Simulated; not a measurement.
# SnS2 (P6_3mc): the gap up the ladder of methods, part 2 of 2

What gap does each level of theory give for SnS2 (P6_3mc), and in what time?

Density functionals, hybrids and G0W0, plane waves, PAW. Known limits of the many-body steps: finite bands, screening cutoff and k mesh; no spin-orbit coupling in G0W0.

So far. Step 5 (PBE0 on the 6×6×2 mesh): Over mesh and listed points the gap is 2.935 eV, from k = (0.000, 0.167, 0.000) to k = (0.500, 0.000, 0.000). The least direct gap found is 3.164 eV, at k = (0.500, 0.000, 0.000). PBE0 against HSE06: 2.935 − 2.244 = +0.691 eV, with the same mesh, files and cutoff, and both edges at the same k points.

In doubt: masses and optical values from hybrid runs of this build are listed as unsure (steps 7, 8), which bears on the screening that GW takes from such a start.

## 7. G0W0@HSE06, 6×6×2 mesh, 497 empty bands, screening to 132 eV, PAW set soft_1 files

This step: G0W0 on HSE06, plane waves, PAW; PAW set soft_1.

Input file input.yaml:

```yaml
crystal:
  lattice:
    - [3.6758468805, 0.0, 0.0]
    - [-1.8379234402, 3.1833767789, 0.0]
    - [0.0, 0.0, 12.33894862]
  atoms:
    - { symbol: Sn, position: [0.33333333, 0.66666667, 0.62501007] }
    - { symbol: Sn, position: [0.66666667, 0.33333333, 0.12501007] }
    - { symbol: S, position: [0.66666667, 0.33333333, 0.74340412] }
    - { symbol: S, position: [0.33333333, 0.66666667, 0.24340412] }
    - { symbol: S, position: [0.0, 0.0, 0.00658781] }
    - { symbol: S, position: [0.0, 0.0, 0.50658781] }
kpoints:
  mp_grid: { grid: [6, 6, 2] }
hamiltonian:
  xc: hse06
  pseudopotentials: { kind: paw, paw: { folder: soft_1 } }
scf:
  occupations: { method: fixed }
gw:
  n_empty_bands: 497
  ecut_chi: 132
  qp_bands: [v2, c2]
  qp_kpoints: band_edges
  screening: { model: contour_deformation }
```

Launch:

```sh
dft run input.yaml --threads 4 --pin off --max-ram 138240MiB --backend cuda --events-out ev --progress --plain --runs-dir out --devices 1 --max-vram 26GiB
```

Numbers of over 12 decimals in the logs are rounded to 6 here.

What it wrote:

```text
GPUs: using 1 of 1 available (devices: 1).
[...]
GPU FFT provider: cuFFT
GPU libraries: cuBLAS 13.8.2, cuFFT 12.4.0, cuSOLVER 12.3.4
Crystal: 6 atoms, lattice volume = 144.386 Å³
Basis set: ecut = 420 eV, 2837 PW (Γ)
Bands: 32, of which v1, the nominal top of the filled ones, is band 26 counted from 1 (25 counted from 0)
Symmetry: 12 space group operations
[...]
k-points: 14 of 72
[...]
1    27      8.5047   -11.6347    -3.5889   -15.3888  0.8041     8.6701     8.6698  root
     1    28      8.5047   -11.6347    -3.5889   -15.3888  0.8041     8.6701     8.6698  root
[...]
12    25      4.2431   -17.7386     2.0479   -15.4168  0.7619     3.9681     3.9693  root
    12    26      4.6380   -18.1940     1.9409   -15.9908  0.7657     4.3747     4.3757  root
    12    27      8.7226   -10.9271    -3.6896   -14.8477  0.7896     8.9542     8.9536  root
    12    28      8.7226   -10.9271    -3.6896   -14.8477  0.7896     8.9542     8.9536  root
[key lines of the parts left out:]
Free energy (F): -15669.509097 eV
Fermi energy:    5.024672 eV
```

The job ended after 65 s (1 × NVIDIA H100 80GB HBM3 (shared by 3 runs) with 4 threads of AMD EPYC 7R13 (Zen 3), shared host; peak memory 2.2 GiB).

Numbers from this step:

| Quantity | Value |
| --- | --- |
| bands summed | 523 |
| RPA ε∞ on this mesh (eigenvalues) | 3.763, 6.064, 6.064 |
| plane waves in the screening matrix | 497 |
| G0W0 gap over the corrected points | 2.658 eV |
| k of the valence top | 0, 0.1667, 0 |
| k of the conduction bottom | 0, -0.5, 0 |
| starting gap on the mesh | 2.244 eV |
| Z at the valence top | 0.7725 |
| Z at the conduction bottom | 0.8068 |
| least direct G0W0 gap over the corrected points | 2.891 eV |

Over 13 of 14 irreducible mesh points the G0W0 gap is 2.658 eV, from k = (0.000, 0.167, 0.000) to k = (0.000, -0.500, 0.000). The HSE06 gap of this run on the mesh is 2.244 eV. The two states that bound the G0W0 gap lie that far apart at the start, so the correction of the gap is 2.658 − 2.244 = +0.414 eV. G0W0@HSE06 against G0W0@LDA with 523 bands (a further run, in the table below): 2.658 − 2.150 = +0.508 eV, with the same mesh, files and cutoffs, and both edges at the same k points.

## 8. G0W0@PBE0, 6×6×2 mesh, 497 empty bands, screening to 132 eV, PAW set soft_1 files

This step: G0W0 on PBE0, plane waves, PAW; PAW set soft_1.

input.yaml, as its differences from that of step 7:

```diff
@@ -15,3 +15,3 @@
 hamiltonian:
-  xc: hse06
+  xc: pbe0
   pseudopotentials: { kind: paw, paw: { folder: soft_1 } }
```

What it wrote:

```text
GPUs: using 1 of 1 available (devices: 1).
[...]
GPU FFT provider: cuFFT
GPU libraries: cuBLAS 13.8.2, cuFFT 12.4.0, cuSOLVER 12.3.4
Crystal: 6 atoms, lattice volume = 144.386 Å³
Basis set: ecut = 420 eV, 2837 PW (Γ)
Bands: 32, of which v1, the nominal top of the filled ones, is band 26 counted from 1 (25 counted from 0)
Symmetry: 12 space group operations
[...]
k-points: 14 of 72
[...]
1    27      8.8248   -11.5994    -3.5291   -15.0551  0.8175     8.7515     8.7514  root
     1    28      8.8248   -11.5994    -3.5291   -15.0551  0.8175     8.7515     8.7514  root
[...]
12    25      3.8584   -17.7556     1.9279   -15.8144  0.7798     3.8452     3.8452  root
    12    26      4.2624   -18.2052     1.8295   -16.3725  0.7826     4.2593     4.2593  root
    12    27      9.0862   -10.8979    -3.6009   -14.4608  0.8051     9.0483     9.0483  root
    12    28      9.0862   -10.8979    -3.6009   -14.4608  0.8051     9.0483     9.0483  root
[key lines of the parts left out:]
Free energy (F): -15668.785277 eV
Fermi energy:    4.664641 eV
```

Elapsed: 81 s, on 1 × NVIDIA H100 80GB HBM3 (shared by 3 runs) with 4 threads; peak memory 2.2 GiB.

This step gave:

```
bands summed                                    : 523
RPA ε∞ on this mesh (eigenvalues)               : 3.519, 5.479, 5.479
plane waves in the screening matrix             : 497
G0W0 gap over the corrected points              : 2.832 eV
k of the valence top                            : 0, 0.1667, 0
k of the conduction bottom                      : 0, -0.5, 0
starting gap on the mesh                        : 2.935 eV
Z at the valence top                            : 0.7884
Z at the conduction bottom                      : 0.8205
least direct G0W0 gap over the corrected points : 3.069 eV
```

Over 13 of 14 irreducible mesh points the G0W0 gap is 2.832 eV, from k = (0.000, 0.167, 0.000) to k = (0.000, -0.500, 0.000). The PBE0 gap of this run on the mesh is 2.935 eV. The two states that bound the G0W0 gap lie that far apart at the start, so the correction of the gap is 2.832 − 2.935 = −0.103 eV. G0W0@PBE0 against G0W0@HSE06 with 523 bands: 2.832 − 2.658 = +0.174 eV, with the same mesh, files and cutoffs, and both edges at the same k points. The program's warnings for this run: coarse exchange mesh.

## 9. All levels together

Each gap is the least one over the points named; times are wall times on shared hosts, not benchmarks. A G0W0 time includes the run's own self-consistent start. Runs with listed points see these and the mesh alone, so an edge that moves elsewhere is missed. Rows marked * are further runs, not shown as steps, whose inputs differ from the G0W0 step on the same start in the columns given; solver thresholds can differ too. Symmetry makes (0.500, 0.000, 0.000) and (0.000, -0.500, 0.000) one point.

```
     level     mesh       files, cutoff  bands summed, screening                            points  gap (eV)            valence top       conduction bottom  least direct gap (eV)   time
       LDA  12×12×2  soft_1 PAW, 420 eV                        -                     mesh and path     1.214  (0.133, 0.133, 0.000)   (0.500, 0.000, 0.000)                  1.438  4.4 s
   LDA+SOC  12×12×2  soft_1 PAW, 420 eV                        -            mesh and listed points     1.217  (0.133, 0.133, 0.000)   (0.500, 0.000, 0.000)                  1.437  8.5 s
     HSE06    6×6×2  soft_1 PAW, 420 eV                        -            mesh and listed points     2.244  (0.000, 0.167, 0.000)   (0.500, 0.000, 0.000)                  2.466   25 s
      PBE0    6×6×2  soft_1 PAW, 420 eV                        -            mesh and listed points     2.935  (0.000, 0.167, 0.000)   (0.500, 0.000, 0.000)                  3.164   21 s
 G0W0@LDA*    6×6×2  soft_1 PAW, 420 eV               201, 66 eV  13 of 14 irreducible mesh points     2.101  (0.000, 0.167, 0.000)  (0.000, -0.500, 0.000)                  2.337   18 s
 G0W0@LDA*    6×6×2  soft_1 PAW, 420 eV              523, 132 eV  13 of 14 irreducible mesh points     2.150  (0.000, 0.167, 0.000)  (0.000, -0.500, 0.000)                  2.373   30 s
  G0W0@LDA    6×6×2  soft_1 PAW, 420 eV             1095, 220 eV  13 of 14 irreducible mesh points     2.169  (0.000, 0.167, 0.000)  (0.000, -0.500, 0.000)                  2.386   76 s
G0W0@HSE06    6×6×2  soft_1 PAW, 420 eV              523, 132 eV  13 of 14 irreducible mesh points     2.658  (0.000, 0.167, 0.000)  (0.000, -0.500, 0.000)                  2.891   65 s
 G0W0@PBE0    6×6×2  soft_1 PAW, 420 eV              523, 132 eV  13 of 14 irreducible mesh points     2.832  (0.000, 0.167, 0.000)  (0.000, -0.500, 0.000)                  3.069   81 s
```

## 10. Summary of results

| Property | Result |
| --- | --- |
| LDA, over mesh and path | 1.214 eV |
| LDA+SOC, over mesh and listed points | 1.217 eV |
| HSE06, over mesh and listed points | 2.244 eV |
| PBE0, over mesh and listed points | 2.935 eV |
| G0W0@LDA (1095 bands, 6×6×2), over 13 of 14 irreducible mesh points | 2.169 eV |
| G0W0@HSE06, over 13 of 14 irreducible mesh points | 2.658 eV |
| G0W0@PBE0, over 13 of 14 irreducible mesh points | 2.832 eV |
| known limits | finite bands, screening cutoff and k mesh; no spin-orbit coupling in G0W0 |

The rows run from 1.214 eV (LDA) to 2.935 eV (PBE0). They differ in mesh, bands and screening cutoff of G0W0 and the points over which the gap was sought as well as in level, so only pairs that share these are like for like. LDA+SOC against LDA: 1.217 − 1.214 = +0.003 eV, with the same mesh, set of files (read in its fully relativistic form for the spin-orbit run) and cutoff, and both edges at the same k points. The spin-orbit run sees mesh and listed points alone, so its gap is an upper bound: the coupling can move an edge off these points, the more so as this crystal has no centre of inversion, and the change over the zone, its sign included where it is small, is not known. PBE0 against HSE06: 2.935 − 2.244 = +0.691 eV, with the same mesh, files and cutoff, and both edges at the same k points. G0W0@HSE06 against G0W0@LDA with 523 bands: 2.658 − 2.150 = +0.508 eV, with the same mesh, files and cutoffs, and both edges at the same k points. G0W0@PBE0 against G0W0@HSE06 with 523 bands: 2.832 − 2.658 = +0.174 eV, with the same mesh, files and cutoffs, and both edges at the same k points. G0W0@LDA (1095 bands, 6×6×2) moves the gap of its own start on the mesh by 2.169 − 1.229 = +0.940 eV, with other states at the edges (they lie 1.235 eV apart at the start). Over mesh and path, LDA puts the valence top at k = (0.133, 0.133, 0.000), where no G0W0 correction was computed. The G0W0 gap over the whole zone is therefore not known from this run; at its settings it can only be equal to or under the 2.169 eV found, and no correction is carried over from another point. For the start itself the gap is 1.214 eV over mesh and path and 1.229 eV on the mesh of the G0W0 run, in runs that differ in mesh (12×12×2 and 6×6×2). G0W0@HSE06 moves the gap of its own start on the mesh by 2.658 − 2.244 = +0.414 eV, between the same two levels. Both edges that HSE06 shows over mesh and listed points lie at k points where levels were corrected. Levels at other points were not corrected, so a lower G0W0 gap elsewhere in the zone is not ruled out. G0W0@PBE0 moves the gap of its own start on the mesh by 2.832 − 2.935 = −0.103 eV, between the same two levels. Both edges that PBE0 shows over mesh and listed points lie at k points where levels were corrected. Levels at other points were not corrected, so a lower G0W0 gap elsewhere in the zone is not ruled out. What spin-orbit coupling does to the G0W0 levels was not computed, so no sum with the G0W0 gap is formed. For G0W0@LDA: from 201 bands and 66 eV to 1095 bands and 220 eV the gap moves by 2.169 − 2.101 = +0.068 eV (rung by rung 2.101, 2.150, 2.169 eV); bands and screening cutoff rise together, so their parts are not told apart. A line in one over the bands through the two highest rungs gives 2.169 + (2.169 − 2.150) × 523 / (1095 − 523) = 2.186 eV, and through the pair below 2.150 + (2.150 − 2.101) × 201 / (523 − 201) = 2.181 eV. The two agree within 0.03 eV and the same two states bound the gap in each rung, so 2.186 eV is taken as an estimate of the limit on this mesh. The other G0W0 rows are shown at one basis each (523 bands), so their distance from the limit is not known here. For G0W0@PBE0: the program's warnings for this run: coarse exchange mesh. The G0W0 runs are scalar-relativistic. No pair of G0W0 runs that differ in the mesh alone is shown (6×6×2 is a supercell whose nearest images lie 22 Å apart), so the error from the mesh is not known here. G0W0@LDA runs of this series with other atomic data on the same mesh, not shown as steps, give 2.151 eV (hard PAW, 640 eV, 531 bands, screening to 132 eV; the table's row with the same empty bands and screening cutoff has 2.150 eV); where bands and cutoffs differ too, the part of the files is not isolated.

[Paths, hosts, dates, memory and timing lines, banners, echoed tables and standing remarks are left out of the program output.]

[Logs are printed without paths, hosts, clocks, repeated set-up lines and the standing remarks that a program may print on its own settings, such as how far it seeks lower states.]

[Runs of the session that timed out or met a known fault of the program may be left out.]

[Cells called generated may have been cut or substituted from an entry of the Crystallography Open Database or the Materials Project.]

[Hosts, paths, dates, database ids (printed as entryN), source tags and the programs' standing remarks are cut or masked in the printed files.]

[Where an RPA ε∞ is given, it is that of the G0W0 mesh and is not shown converged in it. Names of k-points follow the symmetry that the program found, which can be lower than the space group named. Band edges on a path are those of the sampled points; other points can move an edge, and change direct to indirect where valleys lie close.]

[Hybrid gaps are those of their k-mesh and are not shown converged in it.]
